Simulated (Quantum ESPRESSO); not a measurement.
# Magnetic state of NdClO from several starts

Does NdClO prefer parallel or opposed moments, or none?

Calculated with Quantum ESPRESSO 7.5; PBE; plane waves with SSSP 1.3 efficiency PBE potentials, no spin-orbit coupling.

Report form: the programs' logs are mostly left out.

### Step 1. The structure

The structure is tetragonal, space group P4/nmm (No. 129). The conventional cell has a = 4.018 Å, b = 4.018 Å, c = 6.782 Å, α = 90.00°, β = 90.00°, γ = 90.00°. Nearest to Nd lie 4 O at 2.35 Å and 6 Cl at 3.09 to 3.66 Å. Nearest to Cl lie 6 Nd at 3.09 to 3.66 Å and 4 O at 3.16 Å. Nearest to O lie 4 Nd at 2.35 Å. Farther neighbours and most contacts between anions are not listed.

The cell comes from the Crystallography Open Database.

### Step 2. Run 1, typed as ferro ++

The signs are those of the starting moments on the seeded atoms, the atoms that are given a moment.

pw.in

```
&CONTROL
  calculation = 'scf'
  prefix = 'pwscf'
  outdir = './tmp'
  pseudo_dir = './pseudo'
  disk_io = 'nowf'
/
&SYSTEM
  ibrav = 0
  nat = 6
  ntyp = 3
  ecutwfc = 55
  ecutrho = 550
  nbnd = 40
  occupations = 'smearing'
  smearing = 'fd'
  degauss = 0.00999582
  nspin = 2
  starting_magnetization(1) = 0.2143
  starting_magnetization(2) = 0
  starting_magnetization(3) = 0
/
&ELECTRONS
  conv_thr = 1.2d-08
  electron_maxstep = 150
  mixing_beta = 0.3
  diago_david_ndim = 4
/
ATOMIC_SPECIES
Nd    144.2420 Nd.paw.z_14.atompaw.wentzcovitch.v1.2.upf
Cl     35.4500 cl_pbe_v1.4.uspp.F.UPF
O      15.9990 O.pbe-n-kjpaw_psl.0.1.UPF
CELL_PARAMETERS bohr
   7.5929195687    0.0000000000    0.0000000000
   0.0000000000    7.5929195687    0.0000000000
   0.0000000000    0.0000000000   12.8161225772
ATOMIC_POSITIONS crystal
Nd      0.0000000000    0.5000000000    0.1800000000
Nd      0.5000000000    0.0000000000    0.8200000000
Cl      0.0000000000    0.5000000000    0.6400000000
Cl      0.5000000000    0.0000000000    0.3600000000
O       0.0000000000    0.0000000000    0.0000000000
O       0.5000000000    0.5000000000    0.0000000000
K_POINTS automatic
6 6 6 0 0 0
```

The run is started by

```
$ OMP_NUM_THREADS=1 mpirun -n 2 pw.x -nk 2 -in pw.in > pw.out
```

Run time: 6.8 min. Hardware: 2 MPI ranks of Intel Xeon 6975P-C (Granite Rapids), shared host; peak memory 1.9 GiB; 14 min of CPU time.

Spin moment in the atom's sphere by atom:

```
atom  spin moment in the atom's sphere (μB)
 Nd1                                   2.92
 Nd2                                   2.92
 Cl3                                  -0.02
 Cl4                                  -0.02
  O5                                  -0.08
  O6                                  -0.08
```

Read from the output:

| Item | Value |
| --- | --- |
| smearing term TS | 0.5975 eV |
| magnetization | 6 μB |
| absolute magnetization | 6.413 μB |
| final state | ferromagnetic |

### Step 3. Start 2: antiferro +−

Changes to pw.in since step 2:

```diff
@@ -10,6 +10,6 @@
   nat = 6
-  ntyp = 3
+  ntyp = 4
   ecutwfc = 55
   ecutrho = 550
-  nbnd = 40
+  nbnd = 37
   occupations = 'smearing'
@@ -19,4 +19,5 @@
   starting_magnetization(1) = 0.2143
-  starting_magnetization(2) = 0
+  starting_magnetization(2) = -0.2143
   starting_magnetization(3) = 0
+  starting_magnetization(4) = 0
 /
@@ -29,3 +30,4 @@
 ATOMIC_SPECIES
-Nd    144.2420 Nd.paw.z_14.atompaw.wentzcovitch.v1.2.upf
+Nd1   144.2420 Nd.paw.z_14.atompaw.wentzcovitch.v1.2.upf
+Nd2   144.2420 Nd.paw.z_14.atompaw.wentzcovitch.v1.2.upf
 Cl     35.4500 cl_pbe_v1.4.uspp.F.UPF
@@ -37,4 +39,4 @@
 ATOMIC_POSITIONS crystal
-Nd      0.0000000000    0.5000000000    0.1800000000
-Nd      0.5000000000    0.0000000000    0.8200000000
+Nd1     0.0000000000    0.5000000000    0.1800000000
+Nd2     0.5000000000    0.0000000000    0.8200000000
 Cl      0.0000000000    0.5000000000    0.6400000000
```

The job ended after 16 min (2 MPI ranks; peak memory 1.9 GiB; 32 min of CPU time).

Spin moment in the atom's sphere by atom:

```
atom  spin moment in the atom's sphere (μB)
 Nd1                                   2.90
 Nd2                                  -2.90
 Cl3                                   0.01
 Cl4                                  -0.01
  O5                                   0.00
  O6                                   0.00
```

Read from the output:

* smearing term TS: 0.6446 eV
* magnetization: 0 μB
* absolute magnetization: 6.218 μB
* final state: antiferromagnetic

### Step 4. Run 3 (no spin polarisation)

Changes to pw.in since step 3:

```diff
@@ -10,3 +10,3 @@
   nat = 6
-  ntyp = 4
+  ntyp = 3
   ecutwfc = 55
@@ -17,7 +17,2 @@
   degauss = 0.00999582
-  nspin = 2
-  starting_magnetization(1) = 0.2143
-  starting_magnetization(2) = -0.2143
-  starting_magnetization(3) = 0
-  starting_magnetization(4) = 0
 /
@@ -30,4 +25,3 @@
 ATOMIC_SPECIES
-Nd1   144.2420 Nd.paw.z_14.atompaw.wentzcovitch.v1.2.upf
-Nd2   144.2420 Nd.paw.z_14.atompaw.wentzcovitch.v1.2.upf
+Nd    144.2420 Nd.paw.z_14.atompaw.wentzcovitch.v1.2.upf
 Cl     35.4500 cl_pbe_v1.4.uspp.F.UPF
@@ -39,4 +33,4 @@
 ATOMIC_POSITIONS crystal
-Nd1     0.0000000000    0.5000000000    0.1800000000
-Nd2     0.5000000000    0.0000000000    0.8200000000
+Nd      0.0000000000    0.5000000000    0.1800000000
+Nd      0.5000000000    0.0000000000    0.8200000000
 Cl      0.0000000000    0.5000000000    0.6400000000
```

Elapsed: 2.7 min, on 2 MPI ranks; peak memory 1.8 GiB.

Numbers from this step:

- smearing term TS: 1.741 eV
- final state: non-magnetic (no spin polarisation)

### Step 5. A faulty input

As a test, an input with a fault in it is run.

Changes to pw.in since step 4:

```diff
@@ -13,3 +13,3 @@
   ecutrho = 550
-  nbnd = 37
+  nbnd = 40
   occupations = 'smearing'
@@ -17,6 +17,9 @@
   degauss = 0.00999582
-/
+  nspin = 2
+  starting_magnetization(1) = 0.2143
+  starting_magnetization(2) = 0
+  starting_magnetization(3) = 0
 &ELECTRONS
   conv_thr = 1.2d-08
-  electron_maxstep = 150
+  electron_maxstep = 100
   mixing_beta = 0.3
@@ -28,6 +31,6 @@
 O      15.9990 O.pbe-n-kjpaw_psl.0.1.UPF
-CELL_PARAMETERS bohr
-   7.5929195687    0.0000000000    0.0000000000
-   0.0000000000    7.5929195687    0.0000000000
-   0.0000000000    0.0000000000   12.8161225772
+CELL_PARAMETERS angstrom
+   4.0180000000    0.0000000000    0.0000000000
+   0.0000000000    4.0180000000    0.0000000000
+   0.0000000000    0.0000000000    6.7820000000
 ATOMIC_POSITIONS crystal
```

It took 0.63 s on 2 MPI ranks; peak memory 0.05 GiB.

The program refused the input before any cycle.

The program's message: “read_namelists (1): bad line in namelist &system: "&ELECTRONS" (error could be in the previous line)”

The fault put into the input: a namelist without its slash.

### Step 6. Energies of the orders

An order is kept where moments of 0.15 μB or more survive with the typed signs; meshes match where a doubled cell samples the same k points as the first cell.

Orders:

```
               start        final state  typed order kept  energy over the lowest (meV a seeded atom)  largest site moment (μB)  net moment (μB a cell of the first run)  mesh matched  CPU time (s)
            ferro ++      ferromagnetic               yes                                           0                     2.915                                        6           yes         817.1
        antiferro +-  antiferromagnetic               yes                                       32.74                     2.899                                        0           yes          1907
no spin polarisation       non-magnetic                 -                                        1385                         0                                        0           yes         322.8
```

### Step 7. Results

```yaml
lowest_state_found: ferromagnetic (from ferro ++)
largest_site_moment: 2.92 μB
next_state_with_moments: antiferromagnetic, 32.7 meV a seeded atom higher
state_without_moments: 1385 meV a seeded atom higher
```

Forming the moments gains more than four times the spread of the orders, as local moments do. The smearing terms TS of the orders run from 299 to 322 meV a seeded atom, so the differences would change at a smaller width: an order with a larger TS is lowered more by the smearing. This is the lowest of 3 collinear or spinless starts, no proof of the ground state. Open 4f shells have many stationary orbital fillings, so the state need not be the lowest, and spin-only moments miss the orbital part. Without a U the 4f states are treated as itinerant, which they seldom are. Energies are free energies at an electronic temperature of 1580 K, which lowers moments and differences where the moments are itinerant.

[Logs and program files are shortened in this print: banners, set-up blocks, solver, clock and traceback lines can be left out without a mark of their own.]

[Logs are printed without paths, hosts, clocks, repeated set-up lines and the standing remarks that a program may print on its own settings, such as how far it seeks lower states.]

[Hosts, paths, dates, database ids (printed as entryN), source tags and the programs' standing remarks are cut or masked in the printed files.]

[Where a cell is said to come from a database of computed structures, the database is the Materials Project.]
